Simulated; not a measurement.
# BAs: band edges against volume

How do the gap and the masses of BAs follow its volume? The cell was relaxed beforehand at this level; its volume lies 0.3 % over that of the starting entry.

Method: DFT r2SCAN, spin-orbit coupling, plane waves, PAW; PAW set soft_1.

Most raw output is cut from this account.

## (1) The starting structure

The structure is cubic, space group F-43m (No. 216). Conventional cell: a = 4.782 Å, b = 4.782 Å, c = 4.782 Å, α = 90.00°, β = 90.00°, γ = 90.00°. Nearest to B lie 4 As at 2.07 Å. As has 4 B at 2.07 Å nearest. Farther neighbours are not listed.

## (2) Tight relaxation

The runs that follow take small differences, which need a base closer to rest than an ordinary relaxation gives.

Input file input.yaml:

```yaml
crystal:
  lattice:
    - [0.0, 2.3912138753, 2.3912138753]
    - [2.3912138753, 0.0, 2.3912138753]
    - [2.3912138753, 2.3912138753, 0.0]
  atoms:
    - { symbol: B, position: [0.0, 0.0, 0.0] }
    - { symbol: As, position: [0.75, 0.75, 0.75] }
kpoints:
  mp_grid: { grid: [8, 8, 8] }
hamiltonian:
  xc: r2scan
  pseudopotentials: { kind: paw_fr, paw: { folder: soft_1 } }
scf:
  occupations: { method: fixed }
output:
  forces: true
  stress: true
  eigenvalues: true
magnetization:
  noncollinear: true
  spin_orbit: true
relax:
  adjacent_minimum: "off"
  f_tol: 0.001
  max_steps: 60
  cell: { stress_tol: 0.01 }
```

On the command line:

```
> dft run input.yaml --threads 4 --pin off --max-ram 9216MiB --backend cpu --events-out ev --progress --plain --runs-dir out
```

Wall time 31 s (4 threads of Intel Xeon at 2.50GHz (Skylake/Cascade Lake), shared host); peak memory 0.54 GiB; 52 s of CPU time.

Little changed from the start: no atom moved by 0.005 Å and no cell edge by 0.1 %.

Numbers from this step:

```
free energy                         : -5018.3436 eV
pressure                            : 0.001100 GPa
energy per atom                     : -2509.1718 eV
volume per atom                     : 13.67 Å³/atom
VBM k                               : 0, 0, 0
CBM k                               : 0, 0.375, 0.375
gap on the ground-state mesh        : 1.318 eV
direct gap on the ground-state mesh : 3.237 eV
```

## (3) Cell, V/V0 = 1

A self-consistent run at this geometry gives its density, potential and energy.

The unstrained member of the series.

input.yaml, as its differences from that of step 2:

```diff
@@ -14,3 +14,3 @@
 scf:
-  occupations: { method: fixed }
+  occupations: { method: gaussian, width: 0.02 }
 output:
@@ -22,6 +22 @@
   spin_orbit: true
-relax:
-  adjacent_minimum: "off"
-  f_tol: 0.001
-  max_steps: 60
-  cell: { stress_tol: 0.01 }
```

The job ended after 18 s (4 threads; peak memory 0.53 GiB; 25 s of CPU time).

The pressure is 0.00 GPa.

The run ends at a pressure of 0.00 GPa.

## (4) Band edges, V/V0 = 1

The curvature is taken from levels at small steps around each extremum, in 13 directions and at two step lengths.

input.yaml, the sections that differ from step 3:

```yaml
scf:
  occupations: { method: gaussian, width: 0.01 }
  n_extra_bands: 16
output:
  eigenvalues: true
  eigenstates:
    kpoints:
      - [0.0, 0.3965997, 0.3965997]
      - [0.0, 0.399644288, 0.399644288]
      - [0.003044588, 0.3965997, 0.399644288]
      - [0.003044588, 0.399644288, 0.3965997]
      - [0.002152849, 0.398752549, 0.400905398]
      - [-0.002152849, 0.398752549, 0.3965997]
      - [0.002152849, 0.400905398, 0.398752549]
      - [-0.002152849, 0.3965997, 0.398752549]
      [... 98 more points cut here ...]
checkpoint:
  read: start.run
  write: ck
  compress: false
  write_wavefunctions: false
  write_every: 100000
# crystal, kpoints, hamiltonian, magnetization: as in step 3
```

It took 29 s on 4 threads; peak memory 0.53 GiB.

Principal masses from central differences at 0.008 and 0.03 1/Å; none where several bands meet, where no mass tensor could be fitted or where the gap at the point is too small for a parabola. Band extrema:

```csv
band,point,k1,k2,k3,valleys in the zone,degeneracy,E - E_VBM (eV),direct gap there (eV),m1 (m_e),m2 (m_e),m3 (m_e),DOS mass of one valley (m_e),conductivity mass (m_e),non-parabolicity (1/eV)
conduction,Γ-X 0.79,0,0.3966,0.3966,6,2,1.306,5.354,0.209,0.209,1.07,0.359,0.285,-
valence,Γ,0,0,0,1,4,0,3.237,-,-,-,-,-,-
```

The gap is 1.306 eV.

## (5) Cell, V/V0 = 0.98

The volume is imposed; shape and ions relax where symmetry leaves them free.

The cell differs from the one that the last finished run ended in (a 3.382 → 3.359 Å, b 3.382 → 3.359 Å, c 3.382 → 3.359 Å).

input.yaml, the sections that differ from step 4:

```yaml
crystal:
  lattice:
    - [0.0, 2.3751649765, 2.3751649765]
    - [2.3751649765, 0.0, 2.3751649765]
    - [2.3751649765, 2.3751649765, 0.0]
  atoms:
    - { symbol: B, position: [0.0, 0.0, 0.0] }
    - { symbol: As, position: [0.75, 0.75, 0.75] }
scf:
  occupations: { method: gaussian, width: 0.02 }
output:
  forces: true
  stress: true
  eigenvalues: true
# kpoints, hamiltonian, magnetization: as in step 4
# checkpoint: removed
```

Wall time 17 s (4 threads); peak memory 0.53 GiB; 26 s of CPU time.

The pressure is 2.97 GPa.

The run ends at a pressure of 2.97 GPa.

## (6) Band edges, V/V0 = 0.98

input.yaml, the sections that differ from step 5:

```yaml
scf:
  occupations: { method: gaussian, width: 0.01 }
  n_extra_bands: 16
output:
  eigenvalues: true
  eigenstates:
    kpoints:
      - [0.0, 0.397776883, 0.397776883]
      - [0.0, 0.400801037, 0.400801037]
      - [0.003024154, 0.397776883, 0.400801037]
      - [0.003024154, 0.400801037, 0.397776883]
      - [0.0021384, 0.399915283, 0.402053683]
      - [-0.0021384, 0.399915283, 0.397776883]
      - [0.0021384, 0.402053683, 0.399915283]
      - [-0.0021384, 0.397776883, 0.399915283]
      [... 98 more points cut here ...]
checkpoint:
  read: start.run
  write: ck
  compress: false
  write_wavefunctions: false
  write_every: 100000
# crystal, kpoints, hamiltonian, magnetization: as in step 5
```

It took 28 s on 4 threads; peak memory 0.51 GiB; 64 s of CPU time.

Principal masses from central differences at 0.008 and 0.03 1/Å; none where several bands meet, where no mass tensor could be fitted or where the gap at the point is too small for a parabola. Band extrema:

```csv
band,point,k1,k2,k3,valleys in the zone,degeneracy,E - E_VBM (eV),direct gap there (eV),m1 (m_e),m2 (m_e),m3 (m_e),DOS mass of one valley (m_e),conductivity mass (m_e),non-parabolicity (1/eV)
conduction,Γ-X 0.80,0,0.3978,0.3978,6,2,1.286,5.422,0.208,0.208,1.07,0.359,0.284,-
valence,Γ,0,0,0,1,4,0,3.257,-,-,-,-,-,-
```

The gap is 1.286 eV, -21 meV against the first member of the series.

## (7) Cell, V/V0 = 1.02

The cell differs from the one that the last finished run ended in (a 3.359 → 3.404 Å, b 3.359 → 3.404 Å, c 3.359 → 3.404 Å).

input.yaml, the sections that differ from step 6:

```yaml
crystal:
  lattice:
    - [0.0, 2.4070501903, 2.4070501903]
    - [2.4070501903, 0.0, 2.4070501903]
    - [2.4070501903, 2.4070501903, 0.0]
  atoms:
    - { symbol: B, position: [0.0, 0.0, 0.0] }
    - { symbol: As, position: [0.75, 0.75, 0.75] }
scf:
  occupations: { method: gaussian, width: 0.02 }
output:
  forces: true
  stress: true
  eigenvalues: true
# kpoints, hamiltonian, magnetization: as in step 6
# checkpoint: removed
```

Run time: 18 s. Hardware: 4 threads; peak memory 0.54 GiB; 26 s of CPU time.

The pressure is -2.68 GPa.

The run ends at a pressure of -2.68 GPa.

## (8) Band edges, V/V0 = 1.02

input.yaml, the sections that differ from step 7:

```yaml
scf:
  occupations: { method: gaussian, width: 0.01 }
  n_extra_bands: 16
output:
  eigenvalues: true
  eigenstates:
    kpoints:
      - [0.0, 0.395996816, 0.395996816]
      - [0.0, 0.399061567, 0.399061567]
      - [0.003064751, 0.395996816, 0.399061567]
      - [0.003064751, 0.399061567, 0.395996816]
      - [0.002167107, 0.398163922, 0.400331029]
      - [-0.002167107, 0.398163922, 0.395996816]
      - [0.002167107, 0.400331029, 0.398163922]
      - [-0.002167107, 0.395996816, 0.398163922]
      [... 98 more points cut here ...]
checkpoint:
  read: start.run
  write: ck
  compress: false
  write_wavefunctions: false
  write_every: 100000
# crystal, kpoints, hamiltonian, magnetization: as in step 7
```

It took 27 s on 4 threads; peak memory 0.53 GiB.

Principal masses from central differences at 0.008 and 0.03 1/Å; none where several bands meet, where no mass tensor could be fitted or where the gap at the point is too small for a parabola. Band extrema:

```csv
band,point,k1,k2,k3,valleys in the zone,degeneracy,E - E_VBM (eV),direct gap there (eV),m1 (m_e),m2 (m_e),m3 (m_e),DOS mass of one valley (m_e),conductivity mass (m_e),non-parabolicity (1/eV)
conduction,Γ-X 0.79,0,0.396,0.396,6,2,1.326,5.289,0.21,0.21,1.06,0.36,0.286,-
valence,Γ,0,0,0,1,4,0,3.218,-,-,-,-,-,-
```

The gap is 1.326 eV, +20 meV against the first member of the series.

## (9) Cell, V/V0 = 0.96

The cell differs from the one that the last finished run ended in (a 3.404 → 3.336 Å, b 3.404 → 3.336 Å, c 3.404 → 3.336 Å).

input.yaml, the sections that differ from step 8:

```yaml
crystal:
  lattice:
    - [0.0, 2.3588962126, 2.3588962126]
    - [2.3588962126, 0.0, 2.3588962126]
    - [2.3588962126, 2.3588962126, 0.0]
  atoms:
    - { symbol: B, position: [0.0, 0.0, 0.0] }
    - { symbol: As, position: [0.75, 0.75, 0.75] }
scf:
  occupations: { method: gaussian, width: 0.02 }
output:
  forces: true
  stress: true
  eigenvalues: true
# kpoints, hamiltonian, magnetization: as in step 8
# checkpoint: removed
```

Wall time 15 s (4 threads); peak memory 0.52 GiB; 24 s of CPU time.

The pressure is 6.26 GPa.

The run ends at a pressure of 6.26 GPa.

## (10) Band edges, V/V0 = 0.96

input.yaml, the sections that differ from step 9:

```yaml
scf:
  occupations: { method: gaussian, width: 0.01 }
  n_extra_bands: 16
output:
  eigenvalues: true
  eigenstates:
    kpoints:
      - [0.0, 0.398767119, 0.398767119]
      - [0.0, 0.401770559, 0.401770559]
      - [0.00300344, 0.398767119, 0.401770559]
      - [0.00300344, 0.401770559, 0.398767119]
      - [0.002123753, 0.400890872, 0.403014624]
      - [-0.002123753, 0.400890872, 0.398767119]
      - [0.002123753, 0.403014624, 0.400890872]
      - [-0.002123753, 0.398767119, 0.400890872]
      [... 98 more points cut here ...]
checkpoint:
  read: start.run
  write: ck
  compress: false
  write_wavefunctions: false
  write_every: 100000
# crystal, kpoints, hamiltonian, magnetization: as in step 9
```

Wall time 23 s (4 threads); peak memory 0.52 GiB; 60 s of CPU time.

Principal masses from central differences at 0.008 and 0.03 1/Å; none where several bands meet, where no mass tensor could be fitted or where the gap at the point is too small for a parabola. Band extrema:

```csv
band,point,k1,k2,k3,valleys in the zone,degeneracy,E - E_VBM (eV),direct gap there (eV),m1 (m_e),m2 (m_e),m3 (m_e),DOS mass of one valley (m_e),conductivity mass (m_e),non-parabolicity (1/eV)
conduction,Γ-X 0.80,0,0.3988,0.3988,6,2,1.264,5.493,0.207,0.207,1.07,0.359,0.284,-
valence,Γ,0,0,0,1,4,0,3.279,-,-,-,-,-,-
```

The gap is 1.264 eV, -42 meV against the first member of the series.

## (11) Cell, V/V0 = 1.04

The cell differs from the one that the last finished run ended in (a 3.336 → 3.426 Å, b 3.336 → 3.426 Å, c 3.336 → 3.426 Å).

input.yaml, the sections that differ from step 10:

```yaml
crystal:
  lattice:
    - [0.0, 2.4226808243, 2.4226808243]
    - [2.4226808243, 0.0, 2.4226808243]
    - [2.4226808243, 2.4226808243, 0.0]
  atoms:
    - { symbol: B, position: [0.0, 0.0, 0.0] }
    - { symbol: As, position: [0.75, 0.75, 0.75] }
scf:
  occupations: { method: gaussian, width: 0.02 }
output:
  forces: true
  stress: true
  eigenvalues: true
# kpoints, hamiltonian, magnetization: as in step 10
# checkpoint: removed
```

Wall time 18 s (4 threads); peak memory 0.53 GiB.

The pressure is -5.11 GPa.

The run ends at a pressure of -5.11 GPa.

## (12) Band edges, V/V0 = 1.04

input.yaml, the sections that differ from step 11:

```yaml
scf:
  occupations: { method: gaussian, width: 0.01 }
  n_extra_bands: 16
output:
  eigenvalues: true
  eigenstates:
    kpoints:
      - [0.0, 0.395288439, 0.395288439]
      - [0.0, 0.398373092, 0.398373092]
      - [0.003084653, 0.395288439, 0.398373092]
      - [0.003084653, 0.398373092, 0.395288439]
      - [0.002181179, 0.397469618, 0.399650797]
      - [-0.002181179, 0.397469618, 0.395288439]
      - [0.002181179, 0.399650797, 0.397469618]
      - [-0.002181179, 0.395288439, 0.397469618]
      [... 98 more points cut here ...]
checkpoint:
  read: start.run
  write: ck
  compress: false
  write_wavefunctions: false
  write_every: 100000
# crystal, kpoints, hamiltonian, magnetization: as in step 11
```

Run time: 27 s. Hardware: 4 threads; peak memory 0.53 GiB; 70 s of CPU time.

Principal masses from central differences at 0.008 and 0.03 1/Å; none where several bands meet, where no mass tensor could be fitted or where the gap at the point is too small for a parabola. Band extrema:

```csv
band,point,k1,k2,k3,valleys in the zone,degeneracy,E - E_VBM (eV),direct gap there (eV),m1 (m_e),m2 (m_e),m3 (m_e),DOS mass of one valley (m_e),conductivity mass (m_e),non-parabolicity (1/eV)
conduction,Γ-X 0.79,0,0.3953,0.3953,6,2,1.345,5.226,0.211,0.211,1.06,0.361,0.288,-
valence,Γ,0,0,0,1,4,0,3.2,-,-,-,-,-,-
```

The gap is 1.345 eV, +38 meV against the first member of the series.

## (13) Cell, V/V0 = 0.94

The cell differs from the one that the last finished run ended in (a 3.426 → 3.313 Å, b 3.426 → 3.313 Å, c 3.426 → 3.313 Å).

input.yaml, the sections that differ from step 12:

```yaml
crystal:
  lattice:
    - [0.0, 2.3423998952, 2.3423998952]
    - [2.3423998952, 0.0, 2.3423998952]
    - [2.3423998952, 2.3423998952, 0.0]
  atoms:
    - { symbol: B, position: [0.0, 0.0, 0.0] }
    - { symbol: As, position: [0.75, 0.75, 0.75] }
scf:
  occupations: { method: gaussian, width: 0.02 }
output:
  forces: true
  stress: true
  eigenvalues: true
# kpoints, hamiltonian, magnetization: as in step 12
# checkpoint: removed
```

Wall time 15 s (4 threads); peak memory 0.52 GiB; 24 s of CPU time.

The pressure is 9.91 GPa.

The run ends at a pressure of 9.91 GPa.

## (14) Band edges, V/V0 = 0.94

input.yaml, the sections that differ from step 13:

```yaml
scf:
  occupations: { method: gaussian, width: 0.01 }
  n_extra_bands: 16
output:
  eigenvalues: true
  eigenstates:
    kpoints:
      - [0.0, 0.39967157, 0.39967157]
      - [0.0, 0.402654006, 0.402654006]
      - [0.002982436, 0.39967157, 0.402654006]
      - [0.002982436, 0.402654006, 0.39967157]
      - [0.002108901, 0.401780471, 0.403889371]
      - [-0.002108901, 0.401780471, 0.39967157]
      - [0.002108901, 0.403889371, 0.401780471]
      - [-0.002108901, 0.39967157, 0.401780471]
      [... 98 more points cut here ...]
checkpoint:
  read: start.run
  write: ck
  compress: false
  write_wavefunctions: false
  write_every: 100000
# crystal, kpoints, hamiltonian, magnetization: as in step 13
```

Wall time 22 s (4 threads); peak memory 0.51 GiB.

Principal masses from central differences at 0.008 and 0.03 1/Å; none where several bands meet, where no mass tensor could be fitted or where the gap at the point is too small for a parabola. Band extrema:

```csv
band,point,k1,k2,k3,valleys in the zone,degeneracy,E - E_VBM (eV),direct gap there (eV),m1 (m_e),m2 (m_e),m3 (m_e),DOS mass of one valley (m_e),conductivity mass (m_e),non-parabolicity (1/eV)
conduction,Γ-X 0.80,0,0.3997,0.3997,6,2,1.242,5.565,0.206,0.206,1.08,0.357,0.282,-
valence,Γ,0,0,0,1,4,0,3.301,-,-,-,-,-,-
```

The gap is 1.242 eV, -64 meV against the first member of the series.

## (15) Cell, V/V0 = 1.06

The cell differs from the one that the last finished run ended in (a 3.313 → 3.448 Å, b 3.313 → 3.448 Å, c 3.313 → 3.448 Å).

input.yaml, the sections that differ from step 14:

```yaml
crystal:
  lattice:
    - [0.0, 2.4381123284, 2.4381123284]
    - [2.4381123284, 0.0, 2.4381123284]
    - [2.4381123284, 2.4381123284, 0.0]
  atoms:
    - { symbol: B, position: [0.0, 0.0, 0.0] }
    - { symbol: As, position: [0.75, 0.75, 0.75] }
scf:
  occupations: { method: gaussian, width: 0.02 }
output:
  forces: true
  stress: true
  eigenvalues: true
# kpoints, hamiltonian, magnetization: as in step 14
# checkpoint: removed
```

Run time: 19 s. Hardware: 4 threads; peak memory 0.55 GiB; 28 s of CPU time.

The pressure is -7.30 GPa.

The run ends at a pressure of -7.30 GPa.

## (16) Band edges, V/V0 = 1.06

input.yaml, the sections that differ from step 15:

```yaml
scf:
  occupations: { method: gaussian, width: 0.01 }
  n_extra_bands: 16
output:
  eigenvalues: true
  eigenstates:
    kpoints:
      - [0.0, 0.394564705, 0.394564705]
      - [0.0, 0.397669006, 0.397669006]
      - [0.003104301, 0.394564705, 0.397669006]
      - [0.003104301, 0.397669006, 0.394564705]
      - [0.002195072, 0.396759777, 0.398954849]
      - [-0.002195072, 0.396759777, 0.394564705]
      - [0.002195072, 0.398954849, 0.396759777]
      - [-0.002195072, 0.394564705, 0.396759777]
      [... 98 more points cut here ...]
checkpoint:
  read: start.run
  write: ck
  compress: false
  write_wavefunctions: false
  write_every: 100000
# crystal, kpoints, hamiltonian, magnetization: as in step 15
```

It took 25 s on 4 threads; peak memory 0.54 GiB; 68 s of CPU time.

Principal masses from central differences at 0.008 and 0.03 1/Å; none where several bands meet, where no mass tensor could be fitted or where the gap at the point is too small for a parabola. Band extrema:

```csv
band,point,k1,k2,k3,valleys in the zone,degeneracy,E - E_VBM (eV),direct gap there (eV),m1 (m_e),m2 (m_e),m3 (m_e),DOS mass of one valley (m_e),conductivity mass (m_e),non-parabolicity (1/eV)
conduction,Γ-X 0.79,0,0.3946,0.3946,6,2,1.363,5.165,0.212,0.212,1.06,0.362,0.289,-
valence,Γ,0,0,0,1,4,0,3.182,-,-,-,-,-,-
```

The gap is 1.363 eV, +56 meV against the first member of the series.

## (17) Cell, V/V0 = 0.91

The cell differs from the one that the last finished run ended in (a 3.448 → 3.277 Å, b 3.448 → 3.277 Å, c 3.448 → 3.277 Å).

input.yaml, the sections that differ from step 16:

```yaml
crystal:
  lattice:
    - [0.0, 2.3172108474, 2.3172108474]
    - [2.3172108474, 0.0, 2.3172108474]
    - [2.3172108474, 2.3172108474, 0.0]
  atoms:
    - { symbol: B, position: [0.0, 0.0, 0.0] }
    - { symbol: As, position: [0.75, 0.75, 0.75] }
scf:
  occupations: { method: gaussian, width: 0.02 }
output:
  forces: true
  stress: true
  eigenvalues: true
# kpoints, hamiltonian, magnetization: as in step 16
# checkpoint: removed
```

Elapsed: 14 s, on 4 threads; peak memory 0.5 GiB; 22 s of CPU time.

The pressure is 16.11 GPa.

The run ends at a pressure of 16.11 GPa.

[end of part 1 of 2]

[Launcher and loader lines and one remark on files are left out of these logs.]

[Logs are printed without paths, hosts, clocks, repeated set-up lines and the standing remarks that a program may print on its own settings, such as how far it seeks lower states.]

[Hosts, paths, dates, database ids (printed as entryN), source tags and the programs' standing remarks are cut or masked in the printed files.]
